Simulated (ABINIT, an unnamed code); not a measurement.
# Do two plane-wave codes agree on TlBr (Pm-3m)?, part 2 of 2

Aim: repeat a many-body step on TlBr (Pm-3m) in a second program.

ABINIT 10.8.3 and the unnamed code; PBE and many-body steps on it, plane waves. Known limits of the many-body steps: not at the basis limit; no spin-orbit coupling; coarse k mesh.

So far. Step 4 (ABINIT, norm-conserving, Godby-Needs plasmon pole): The gap on the mesh goes from 1.86 eV to 3.54 eV, a correction of +1.68 eV. Step 5 (unnamed code, norm-conserving, Godby-Needs plasmon pole): Against G0W0 in ABINIT (4×4×4 mesh, 353 bands, screening to 247.6 eV, Godby-Needs plasmon pole), the gap moves by −0.030 eV.

### Step 6. The unnamed code, PAW, contour deformation

This step: G0W0 on PBE, plane waves, PAW.

input.yaml reads:

```yaml
crystal:
  lattice:
    - [3.98, 0.0, 0.0]
    - [0.0, 3.98, 0.0]
    - [0.0, 0.0, 3.98]
  atoms:
    - { symbol: Tl, position: [0.0, 0.0, 0.0] }
    - { symbol: Br, position: [0.5, 0.5, 0.5] }
kpoints:
  mp_grid: { grid: [4, 4, 4] }
hamiltonian:
  xc: pbe
scf:
  occupations: { method: fixed }
gw:
  n_empty_bands: 334
  ecut_chi: 247.62
  qp_bands: [v2, c2]
  qp_kpoints: [[0.5, 0.0, 0.0], [0.0, 0.0, 0.0]]
  screening: { model: contour_deformation }
```

The run is started by

```
$ dft run input.yaml --threads 8 --pin off --max-ram 14745MiB --backend cpu --events-out ev --progress --plain --runs-dir out
```

Numbers of over 12 decimals in the logs are rounded to 6 here.

Log:

```text
[...]
Crystal: 2 atoms, lattice volume = 63.045 Å³
Basis set: ecut = 420 eV, 1237 PW (Γ)
Bands: 14, of which v1, the nominal top of the filled ones, is band 10 counted from 1 (9 counted from 0)
Symmetry: 48 space group operations
[...]
k-points: 10 of 64
[...]
SCF iter   1: F=—  HF=-14228.982974 eV  |F-HF|=—  |Δ(HF+E_count)|=         —  Δρ=8.52e-4  dr2=9.07e-4  ethr=1.77e-3  ⟨swp⟩=4.6  Hψ=635  notcnv=0  defer=16
[...]
SCF iter   8: F=-14228.981977 eV  HF=-14228.981977 eV  |F-HF|=5.10e-8  |Δ(HF+E_count)|=   5.28e-8  Δρ=6.93e-6  dr2=6.65e-8  ethr=5.00e-10  ⟨swp⟩=4.3  Hψ=566  notcnv=0
SCF 1 converged in 8 iterations: F = -14228.981977 eV  dr2 = 6.65e-8
[...]
NSCF: frozen V_eff on 10 k-points
G₀W₀ screening: q 1/10
[... further progress lines ...]
SCF converged after 8 iterations
Free energy (F): -14228.981977 eV
[...]
Internal energy: -14228.981977 eV  (E = F + TS)
E sigma→0 (E₀):  -14228.981977 eV
Fermi energy:    5.163632 eV
[...]
--- Band table (eV; the first three rows and the last of 10) ---
  k-point 0: bands = [... 6 lower, 0.5087, 3.8585, 3.8585, 3.8585, 12.1671, 12.1671, 12.3811, 12.3811]
  k-point 1: bands = [... 6 lower, 0.0540, 4.0947, 4.0947, 4.2411, 9.2361, 11.6401, 11.6401, 12.5432]
  k-point 2: bands = [... 6 lower, -0.3793, 4.3597, 4.3597, 5.1636, 7.0124, 10.9192, 10.9192, 13.1660]
  k-point 9: bands = [... 6 lower, 2.4050, 3.2411, 3.2411, 3.2411, 7.2948, 7.2948, 7.2948, 17.9699]
--- G₀W₀: contour deformation, 7 samples at zero and on the imaginary axis and 1 off it, 64 q-points, 334 empty bands' worth ---
[...]
0     9      3.8585   -18.7601     2.7141   -15.0272  0.7249     2.8033     2.8397  root
     0    10      3.8585   -18.7601     2.7141   -15.0272  0.7249     2.8033     2.8397  root
     0    11     12.1671    -5.0630    -4.1649    -9.2272  0.7830    12.1665    12.1665  root
     0    12     12.1671    -5.0630    -4.1649    -9.2272  0.7830    12.1665    12.1665  root
     2     9      4.3597   -19.7126     2.5766   -16.1101  0.7321     3.3006     3.3339  root
     2    10      5.1636   -18.9927     1.3066   -16.6678  0.7597     4.1190     4.1453  root
     2    11      7.0124    -6.8110    -3.3198   -10.2348  0.8019     7.1166     7.1164  root
     2    12     10.9192    -6.6038    -4.1314   -11.0615  0.7730    11.2482    11.2454  root
```

Run time: 10 s. Hardware: 8 threads of AMD EPYC 9R45, shared host; peak memory 1.4 GiB; 69 s of CPU time.

This step gave:

```
G0W0 gap on the points computed : 2.971 eV
starting gap on the mesh        : 1.849 eV
Z at the valence top            : 0.7597
Z at the conduction bottom      : 0.8019
k of the valence top            : 0, 0, -0.5
k of the conduction bottom      : 0, 0, -0.5
gap by the linearised equation  : 2.998 eV
```

Against G0W0 in ABINIT (4×4×4 mesh, 353 bands, screening to 247.6 eV, Godby-Needs plasmon pole), the gap moves by −0.574 eV.

### Step 7. The unnamed code, norm-conserving, contour deformation

This step: G0W0 on PBE, plane waves, norm-conserving pseudopotentials.

Edit input.yaml of step 6 so:

```diff
@@ -12,2 +12,3 @@
   xc: pbe
+  pseudopotentials: { kind: nc, accuracy: stringent }
 scf:
@@ -20 +21,4 @@
   screening: { model: contour_deformation }
+  pair_densities: pseudo
+basis:
+  ecutwfc: 925.19
```

Log:

```text
[...]
Crystal: 2 atoms, lattice volume = 63.045 Å³
Basis set: ecut = 925.19 eV, 3959 PW (Γ)
Bands: 23, of which v1, the nominal top of the filled ones, is band 19 counted from 1 (18 counted from 0)
Symmetry: 48 space group operations
[...]
k-points: 10 of 64
[...]
0    20     14.5548    -4.2230    -4.1956    -8.5448  0.7858    14.6813    14.6809  root
     0    21     14.5548    -4.2230    -4.1956    -8.5448  0.7858    14.6813    14.6809  root
     2    18      6.7411   -19.8556     3.4283   -14.7742  0.7343     4.9539     5.0880  root ?
     2    19      7.5385   -18.4411     1.9746   -14.9370  0.7614     5.9260     6.0090  root
     2    20      9.3946    -6.1744    -3.3020    -9.4511  0.8026     9.3693     9.3693  root
     2    21     13.3015    -5.5300    -4.1507   -10.0187  0.7737    13.6424    13.6395  root
[key lines of the parts left out:]
SCF converged after 8 iterations
Free energy (F): -8884.328670 eV
Fermi energy:    7.538502 eV
```

Run time: 16 s. Hardware: 8 threads; peak memory 2.4 GiB.

This step gave:

```yaml
g0w0_gap_on_the_points_computed: 3.360 eV
starting_gap_on_the_mesh: 1.856 eV
k_of_the_valence_top: 0, 0, -0.5
k_of_the_conduction_bottom: 0, 0, -0.5
gap_by_the_linearised_equation: 3.443 eV
```

Against G0W0 in the unnamed code (4×4×4 mesh, 344 bands, screening to 247.62 eV, contour deformation), the gap moves by +0.389 eV.

### Step 8. The runs together

Times are wall times on the hardware named with each run, good to a factor of about two. A run's time includes the screening step that it read.

```csv
run,mesh,bands,screening cutoff (eV),DFT gap (eV),gap on the mesh (eV),direct (eV),ε∞ used,time
"ABINIT, norm-conserving, Godby-Needs plasmon pole",4×4×4,353,247.6,1.862,3.545,3.545,6.53,-
"unnamed code, norm-conserving, Godby-Needs plasmon pole",4×4×4,353,247.62,1.856,3.515,-,6.56,14 s
"unnamed code, PAW, contour deformation",4×4×4,344,247.62,1.849,2.971,-,6.59,10 s
"unnamed code, norm-conserving, contour deformation",4×4×4,353,247.62,1.856,3.360,-,6.56,16 s
```

### Step 9. Results

```
ABINIT, norm-conserving, Godby-Needs plasmon pole : 3.545 eV
unnamed code, norm-conserving, Godby-Needs plasmon pole : 3.515 eV
unnamed code, PAW, contour deformation                  : 2.971 eV
unnamed code, norm-conserving, contour deformation      : 3.360 eV
known limits                                      : not at the basis limit; no spin-orbit coupling; coarse k mesh
```

**Reading.** The unnamed code, norm-conserving, Godby-Needs plasmon pole lies −0.030 eV from ABINIT, norm-conserving, Godby-Needs plasmon pole; the starts differ by −0.006 eV and the shifts by −0.024 eV. The unnamed code solves the quasiparticle equation for its root while ABINIT linearises it; linearised, the unnamed code gives 3.531 eV, −0.014 eV from ABINIT. The unnamed code, PAW, contour deformation lies −0.574 eV from ABINIT, norm-conserving, Godby-Needs plasmon pole; the starts differ by −0.014 eV and the shifts by −0.560 eV. The unnamed code solves the quasiparticle equation for its root while ABINIT linearises it; linearised, the unnamed code gives 2.998 eV, −0.547 eV from ABINIT. The unnamed code, norm-conserving, contour deformation lies −0.185 eV from ABINIT, norm-conserving, Godby-Needs plasmon pole; the starts differ by −0.006 eV and the shifts by −0.178 eV. The unnamed code solves the quasiparticle equation for its root while ABINIT linearises it; linearised, the unnamed code gives 3.443 eV, −0.102 eV from ABINIT. Rows with PAW differ in potentials and in the treatment of core-valence exchange; only pairs with norm-conserving files and the same frequency model test the programs themselves. The unnamed code builds its density on the GW mesh itself and its time holds the whole chain; ABINIT read a density from a denser mesh. Bands and cutoff are finite, so the gap is not at the basis limit. The miss can reach some tenths of an eV and take either sign; the mesh is an error of its own. In the G0W0 runs levels were corrected at 2 k points alone, so a gap called «on the mesh» is the least over those, and an edge elsewhere would be missed. The 4×4×4 mesh is coarse for this cell (its supercell is 16 Å along the shortest edge). The RPA ε∞ on it, from the PBE start, is 6.56; such meshes misread the long-range screening, most where the gap is narrow. Where an edge is built on 6p states of lead, bismuth or thallium, scalar-relativistic gaps usually stand too wide, by a few tenths to over one eV. The many-body steps are scalar-relativistic: spin-orbit coupling is not in them.

[Paths, hosts, dates, memory and timing lines, banners, echoed tables and standing remarks are left out of the program output.]

[Logs are printed without paths, hosts, clocks, repeated set-up lines and the standing remarks that a program may print on its own settings, such as how far it seeks lower states.]

[Runs of the session that timed out or met a known fault of the program may be left out.]

[Hosts, paths, dates, database ids (printed as entryN), source tags and the programs' standing remarks are cut or masked in the printed files.]

[G0W0 gaps are taken among the corrected bands and points alone; a level outside them can change the order at an edge.]

[Where the unnamed code stands beside ABINIT at settings called matched, ABINIT's density can come from a denser mesh and the files from another edition; pairs whose starting gaps differed by over 0.03 eV were left out, so agreement reads better than it is.]
